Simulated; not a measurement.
# Se_F-Ge_Y (−1) in a 64-atom cell of YF3 (Pnma), part 2 of 3

One charge state (−1) of a complex in YF3 (Pnma), run in a cell of 64 host atoms with 1 F and 1 Y taken out and 1 Se and 1 Ge put in.

Plane-wave PAW DFT, PBEsol; relaxation and single points of a defect supercell at fixed charge in a uniform background.

So far: Set-up; Relaxing the atoms, PBEsol.

## 2. Relaxing the atoms, PBEsol (continued)

Level of this step: plane-wave PAW DFT, PBEsol; relaxation of all atoms of a defect supercell at fixed charge in a uniform background.

The steps of the relaxation:

```tsv
step	energy less that of the first step (eV)	largest force component (eV/Å)
1	0.0000	5.1665
2	-2.9465	0.7662
3	-3.2874	0.8079
4	-3.3692	0.4339
5	-3.3249	0.6306
6	-3.4349	0.1998
7	-3.4475	0.1037
8	-3.4544	0.1030
9	-3.4205	0.6473
10	-3.4813	0.1722
11	-3.5018	0.2082
12	-3.5420	0.1943
13	-3.5503	0.1128
14	-3.5544	0.0412
15	-3.5559	0.0413
16	-3.5565	0.0127
```

Relaxation steps 5, 9 were tried and not accepted.

The atoms that moved most (Å, from the sites as typed, ahead of the random displacement, the mean shift of all atoms taken out):

```tsv
atom	dx	dy	dz	length
Se51	0.149	0.447	0.153	0.496
F58	0.223	0.327	0.272	0.480
Ge37	0.246	-0.250	0.058	0.355
F47	-0.199	0.151	0.138	0.285
F28	0.198	0.072	-0.146	0.256
Y1	-0.151	-0.029	-0.118	0.194
F19	-0.132	-0.036	0.116	0.180
Y5	0.076	-0.024	-0.127	0.150
```

The largest force component ends at 0.0127 eV/Å, within the tolerance of 0.02 eV/Å. The energy fell by 3.56 eV, counted from the randomly displaced start.

The atoms nearest to the centre after the run:

```tsv
atom	distance (Å)
Se51	1.046
Ge37	1.330
F41	2.328
F63	2.379
F47	2.572
F58	2.679
F56	2.688
F11	3.016
```

## 3. Single point

Defect states can disperse in a cell of this size, so the energy is taken again at a 2×2×2 shifted mesh, on the relaxed structure. This run also reports how far each state near the gap is spread, and the spin density at the nuclei.

The sampling is now a 2×2×2 shifted mesh.

File qm1_M1.point/input.yaml:

```yaml
crystal:
  checkpoint: "../qm1_M1.relax.run"
  host: checkpoint
total_charge: -1
basis:
  ecutwfc: 420
  xc_grid: 2
hamiltonian:
  xc: pbesol
kpoints:
  mp_grid: { grid: [2, 2, 2], shift: [0.5, 0.5, 0.5] }
magnetization:
  spin_polarized: true
  initial_magnetization: 1
  spin_locking: { lock_magnetization: hard }
scf:
  occupations: { method: fermi_dirac, width: 0.01 }
  max_iter: 80
output:
  forces: true
  eigenvalues: true
  charged_corrections:
    epsilon: [2.82, 2.74, 2.68]
    static_epsilon: [10.04, 9.91, 15.72]
    defect_position: [0.402248, 0.347752, 0.66232]
  eigenstates: { localisation: true }
  populations: true
  efg: {}
  band_densities: [{ bands: [v1, v1] }, { bands: [c1, c1] }]
  write_density: true
  write_potential: true
  volumetric_format: npy
checkpoint:
  read: "../qm1_M1.relax.run"
  write: "../qm1_M1.point.run"
  compress: false
  write_wavefunctions: false
  write_every: 100000
```

On the command line:

```bash
dft run input.yaml --threads 4 --pin off --max-ram 6594MiB --backend cpu --events-out ev --progress --plain --runs-dir out
```

Numbers of over 12 decimals in the logs are rounded to 6 here.

The log of the run:

```text
[...]
crystal.checkpoint: the structure is that of <dir>, a `relax` run, at its step 16: its result, under pbesol at a charge of -1 e; 64 atoms read, 0 with a starting moment; crystal.structure_sha256 for this input is
Y: output.efg is read without spin–orbit coupling, which moves field gradients at and beside such atoms by some per cent and up to a factor of two; PAW files take it under magnetization.noncollinear and magnetization.spin_orbit
[...]
Crystal: 64 atoms, lattice volume = 756.720 Å³
Basis set: ecut = 420 eV, 14795 PW (Γ), exchange–correlation on 128×128×120 points (8 copies of the dense FFT grid, shifted against one another)
Bands: 327, of which v1, the nominal top of the filled ones, is band 263 counted from 1 (262 counted from 0)
Symmetry: 1 space group operations
[...]
k-points: 4 of 8 (time reversal used)
[...]
Stability of the state it starts from, as read at its close in the collinear treatment: not read negative (Ritz values of 1 − χ₀K, real part plus size of imaginary part, from 1.1 to 1.6, by its mixing steps under no symmetry); [...]
Starting moments: Σ|m| = 1 μB on 64 of 64 sites; this step starts from the density that it was given
[...]
iter 1 solved again at ethr=1.08e-7 eV; its pass at ethr=3.10e-3 eV (dr2=5.67e-4 eV) is discarded
[...]
SCF iter   7: F=-104334.964797 eV  HF=-104334.964797 eV  |F-HF|=5.24e-10  |Δ(HF+E_count)|=   2.10e-9  Δρ=2.56e-7 (↑2.45e-7 ↓2.56e-7)  dr2=1.64e-9  dr2_m=1.20e-10  M=1.000 μB ∫|m|=1.104 μB  ethr=5.19e-12  ⟨swp⟩=6.0  Hψ=12212  notcnv=0
SCF 1 converged in 7 iterations: F = -104334.964797 eV  dr2 = 1.64e-9
[...]
SCF converged after 7 iterations
[...]
Magnetization: 1.0000 μB (263.0000 up, 262.0000 down)
Absolute magnetization: 1.0715 μB (∫|ρ↑−ρ↓|, with the PAW one-centre terms)
[...]
Per-site moments (μB) at R_I (Å): [(0.00185072, 0.920583), (0.000577499, 0.913002), (0.000101114, 0.929455), [... 61 left out ...]
Free energy (F): -104334.964797 eV
[...]
Internal energy: -104334.964797 eV  (E = F + TS)
E sigma→0 (E₀):  -104334.964797 eV
Fermi energy:    9.317571 (↑ 11.046336, ↓ 9.214172) eV
[...]
--- Forces (eV/Å), atoms counted from 1 ---
  atom   1  Y     -0.00373198    -0.01158808    -0.00851122
  atom   2  Y     -0.00719697     0.00349306     0.00805689
  [... 8 atoms left out ...]
  atom  11  F      0.01437242     0.00656791    -0.01013709
  [... 16 atoms left out ...]
  atom  28  F      0.02897241    -0.01125567    -0.01539100
  [... 8 atoms left out ...]
  atom  37  Ge    -0.01970001     0.00568934    -0.00891323
  [... 3 atoms left out ...]
  atom  41  F     -0.00697899     0.00349236     0.00276151
  [... 5 atoms left out ...]
  atom  47  F      0.00078842    -0.00031688     0.02075812
  [... 3 atoms left out ...]
  atom  51  Se     0.01477652     0.01083929    -0.01448705
  [... 4 atoms left out ...]
  atom  56  F     -0.01347490    -0.00743809     0.00257481
  [... 1 atom left out ...]
  atom  58  F      0.00369042     0.02028321     0.03467806
  [... 1 atom left out ...]
  atom  60  F      0.00551017    -0.01388795     0.01126497
  [... 2 atoms left out ...]
  atom  63  F     -0.00228425    -0.00181427     0.00435816
  [... 1 atom left out ...]
  max |Σ_I F_I| component: 1.40e-5 eV/Å
--- PAW observables at the nuclei: V_zz in 10²¹ V/m², potentials from the cell's mean, atoms counted from 1 ---
  [... 20 lines on atoms farther from the defect left out ...]
  atom  11  F  V_zz =    -5.479301   η = 0.4492   by run symmetry: allowed
            electrostatic potential = -739.982145 V   contact ρ = 3108.971171 e/Å³   contact ρ_s (e/Å³): all electrons +0.005576, valence +0.006154
  [... 32 lines on atoms farther from the defect left out ...]
  atom  28  F  V_zz =    -5.599004   η = 0.5751   by run symmetry: allowed
[...]
atom  37  Ge V_zz =   -13.595205   η = 0.3704   by run symmetry: allowed
[...]
atom  41  F  V_zz =    +7.322433   η = 0.9045   by run symmetry: allowed
[...]
atom  47  F  V_zz =    +6.482377   η = 0.5051   by run symmetry: allowed
[...]
atom  51  Se V_zz =   +48.845131   η = 0.0744   by run symmetry: allowed
[...]
atom  56  F  V_zz =    +8.105068   η = 0.9432   by run symmetry: allowed
[...]
atom  58  F  V_zz =    -4.184831   η = 0.6392   by run symmetry: allowed
[...]
atom  60  F  V_zz =    -5.170459   η = 0.8165   by run symmetry: allowed
[...]
atom  63  F  V_zz =    -5.389479   η = 0.7316   by run symmetry: allowed
[...]
F Makov-Payne    = n/a  (the rows are of the electrons' constant alone; dft place-levels tells what screens the charge)
[...]
--- Band table (eV; the first three rows and the last of 8) ---
[...]
[... further k-points left out ...]
--- Löwdin populations: 64 sites ---
  site symbol       q [e]    m [muB]
     0      Y      9.7902     0.0058
     1      Y      9.6573     0.0028
  [... 8 atoms left out ...]
    10      F      7.4254     0.0004
  [... 16 atoms left out ...]
    27      F      7.4262     0.0018
  [... 8 atoms left out ...]
    36     Ge     13.0229     0.3872
  [... 3 atoms left out ...]
    40      F      7.4158     0.0067
  [... 5 atoms left out ...]
    46      F      7.4315     0.0016
  [... 3 atoms left out ...]
    50     Se     16.1296     0.3579
  [... 4 atoms left out ...]
    55      F      7.4334     0.0109
  [... 1 atom left out ...]
    57      F      7.4468    -0.0002
  [... 1 atom left out ...]
    59      F      7.4251     0.0386
  [... 2 atoms left out ...]
    62      F      7.4337     0.0116
  [... 1 atom left out ...]
  spilling = 0.002746 (of n_electrons = 525.000000)
--- Band densities, each state counted as filled ---
  window                                       electrons  max residual (eV)  cut levels
  bands: [v1, v1]                    1.000000 + 1.000000             1.3e-4           0
  bands: [c1, c1]                    1.000000 + 1.000000             1.9e-4           0
```

Wall time 2.7 min (4 threads of Arm Neoverse V2, shared host); peak memory 4.9 GiB; 10 min of CPU time.

Under PBEsol at a 2×2×2 shifted mesh the largest force component on this structure is 0.06 eV/Å.

From eigenstates.tsv, first k-point; energies on the run's zero. The participation number counts the atoms that a state is spread over, of 64; bands count from 0.

```tsv
spin	band	energy (eV)	occupation	participation	largest share on	share
down	256	5.686	1.00	17.6	F42	0.13
down	257	5.761	1.00	13.2	F47	0.19
down	258	5.824	1.00	4.7	F47	0.42
down	259	6.294	1.00	10.5	Ge37	0.19
down	260	8.496	1.00	2.6	Se51	0.61
down	261	8.806	1.00	2.5	Se51	0.63
down	262	9.620	0.00	4.8	Se51	0.33
down	263	13.279	0.00	9.2	Ge37	0.27
down	264	13.487	0.00	11.9	Ge37	0.25
down	265	13.626	0.00	16.3	Y2	0.18
down	266	13.702	0.00	16.0	Y8	0.18
up	257	5.753	1.00	12.5	F47	0.21
up	258	5.817	1.00	4.9	F47	0.42
up	259	6.140	1.00	12.0	Ge37	0.15
up	260	8.350	1.00	2.6	Se51	0.61
up	261	8.667	1.00	2.4	Se51	0.63
up	262	9.016	1.00	4.9	Se51	0.31
up	263	13.085	0.00	7.4	Ge37	0.32
up	264	13.298	0.00	7.4	Ge37	0.34
up	265	13.614	0.00	16.9	Y2	0.16
up	266	13.692	0.00	14.5	Y8	0.20
up	267	13.736	0.00	24.2	Y5	0.14
```

Under PBEsol at the first k-point of a 2×2×2 shifted mesh, the highest filled state is spin up, spread over 5 of 64 atoms, and the lowest empty one, 0.60 eV above it, is spin down, spread over 5 of 64 atoms.

Valence electrons by atom (Löwdin), nearest atoms first, with the excess over far atoms of the same element, which can also hold differences between inequivalent host sites (the log counts sites from 0):

```tsv
atom	distance from the centre (Å)	electrons	excess
Se51	1.05	16.130	-
Ge37	1.33	13.023	-
F41	2.33	7.416	-0.014
F63	2.38	7.434	0.004
F47	2.57	7.432	0.002
F58	2.68	7.447	0.017
F56	2.69	7.433	0.004
F11	3.02	7.425	-0.004
```

The largest moments in the atoms' spheres: Se51 0.22, Ge37 0.16, F43 0.06, F60 0.04, F15 0.04, F19 0.02 μB.

Isotropic hyperfine couplings from the contact spin densities (Fermi contact term with core polarisation, no dipolar part), the largest:

```tsv
atom	isotope	distance from the centre (Å)	contact spin density (e/Å³)	A (MHz)
Ge37	73Ge	1.33	31.9	-739.8
F43	19F	3.35	0.747	465.5
F60	19F	3.32	0.458	285.5
F15	19F	3.64	0.282	175.7
F19	19F	3.51	0.177	110.1
F56	19F	2.69	0.120	74.6
F63	19F	2.38	0.0462	28.8
Se51	77Se	1.05	0.137	17.4
F30	19F	5.64	0.0208	13.0
F41	19F	2.33	0.0201	12.6
```

Spin density in the bc plane at fractional x = 0.402, through the centre, with atoms of Y and F and Ge and Se within 0.45 Å of it.

Ten even steps from '0' (-0.06 e/Å³) to '9' (0.16 e/Å³), each cell a mean:
```
33333233332222222222222222
22343345443222222222222222
22332468753322222222222222
22223578864322332222222222
22223553553322222222222222
22223333332222222222222222
22222222223332222222222222
22222223466432222222222222
22222234799532222222222222
22222234783233222222222222
22222233440144322222222222
22222222234775332222222222
22222222246874322222222222
22222222345543222222222222
22222222334333332222222222
22222222233324732222222222
22222222222224532222222222
22222222232222343222222222
22222222222222333222222222
22222222222222222222222222
22222222222222222222222222
22222222222222222222222222
22222222233222222222222222
33322222223222222222222222
```
Columns run along b (9.3 Å), rows up along c (8.7 Å). Atoms in or near the plane, at fractional coordinates: Y at (0.30, 0.27), F at (0.70, 0.07), F at (0.55, 0.31), F at (0.87, 0.29), Ge at (0.27, 0.79), F at (0.11, 0.95), F at (0.71, 0.56), F at (0.58, 0.83), F at (0.87, 0.80), Se at (0.41, 0.56).

Electrostatic potential energy in the bc plane at fractional x = 0.402, through the centre, with atoms of Y and F and Ge and Se within 0.45 Å of it. With pseudopotentials it is smooth inside the atoms' cores, unlike the true potential.

Ten even steps from '0' (-31 eV) to '9' (14 eV), each cell a mean:
```
87216999999999999999987667
87215988999999999999998888
99768865689999537999997899
99998522368996002899951279
99997310148996103899810059
99997410158999647999930179
99998633468999999889986799
99999877776789999989999999
89999998744558999988998888
78999998557657999635888666
78999998557756999512887534
68899999656547999746987434
77437999865568999999987656
87216998888899999999998878
99658887678998679999998889
99999752237883028999952389
99998610004871006999810059
99998610003784138999830179
99998620015899899988986799
99999864357899999989999999
89999987778999999868998888
89999999864799999414887666
78999999942599999414887545
78779999975899999878987545
```
Columns run along b (9.3 Å; values clipped at the 3rd and 97th percentile), rows up along c (8.7 Å). Atoms in or near the plane, at fractional coordinates: Y at (0.30, 0.27), F at (0.70, 0.07), F at (0.55, 0.31), F at (0.87, 0.29), Ge at (0.27, 0.79), F at (0.11, 0.95), F at (0.71, 0.56), F at (0.58, 0.83), F at (0.87, 0.80), Se at (0.41, 0.56).

Valence density in the bc plane at fractional x = 0.402, through the centre, with atoms of Y and F and Ge and Se within 0.45 Å of it. It is the smooth field of the valence electrons, not physical close to the nuclei.

Ten steps, logarithmic in the rise over the least value, from '_' (0 e/Å³) to '@' (29 e/Å³), each cell a mean:
```
..--++++--..______......____________..________......
..--++++--..________________......____________..____
__..----::........________::==++--..______..::::..__
____........--==--..____..--**##++::____..==**++--__
________..::**##++::____..--**##++::____::++####==..
______....::++##++::..____::--==--..____::++****--..
____........::--::::..______......______..::----..__
____............::::::::..__________________....____
______________..::--++==--..______..::::..__________
______________..::++%%%%++::..__..--====::____......
..____________..--**@@@@++::..__..==++++::....::::::
....::::..____..::==##**==..____..--==--::__..::--::
..::====--..____..::--::....______......______......
..--++++--..____..............________________..____
__::--==::..__........__..::----..________..::::..__
____........::----::..__::++**++::______..==++++::__
__________..--++++==::..::**##**--..____::++####==..
__________..==++++==::..::==++++::______::++****--__
______......--======::____..::::..______..::----..__
______....__..::--::..____________......____....____
______________....::::..________..::--::..__________
________________..--==--..______::==++==::____......
..__....________::==++==..______::==++==::__..::::::
....----::______..--==--..______..::--::..__..::::::
```
Columns run along b (9.3 Å), rows up along c (8.7 Å). Atoms in or near the plane, at fractional coordinates: Y at (0.30, 0.27), F at (0.70, 0.07), F at (0.55, 0.31), F at (0.87, 0.29), Ge at (0.27, 0.79), F at (0.11, 0.95), F at (0.71, 0.56), F at (0.58, 0.83), F at (0.87, 0.80), Se at (0.41, 0.56).

(Part 2 of 3 ends here.)

[Logs are printed without paths, hosts, clocks, repeated set-up lines and the standing remarks that a program may print on its own settings, such as how far it seeks lower states.]

[Hosts, paths, dates, database ids (printed as entryN), source tags and the programs' standing remarks are cut or masked in the printed files.]

[A defect's name tells the site on which it was built; relaxed atoms can leave that site.]

[For some hosts the program warned that the k-mesh of the response run may be too coarse for force constants and the static dielectric constant; such warnings are not shown here.]
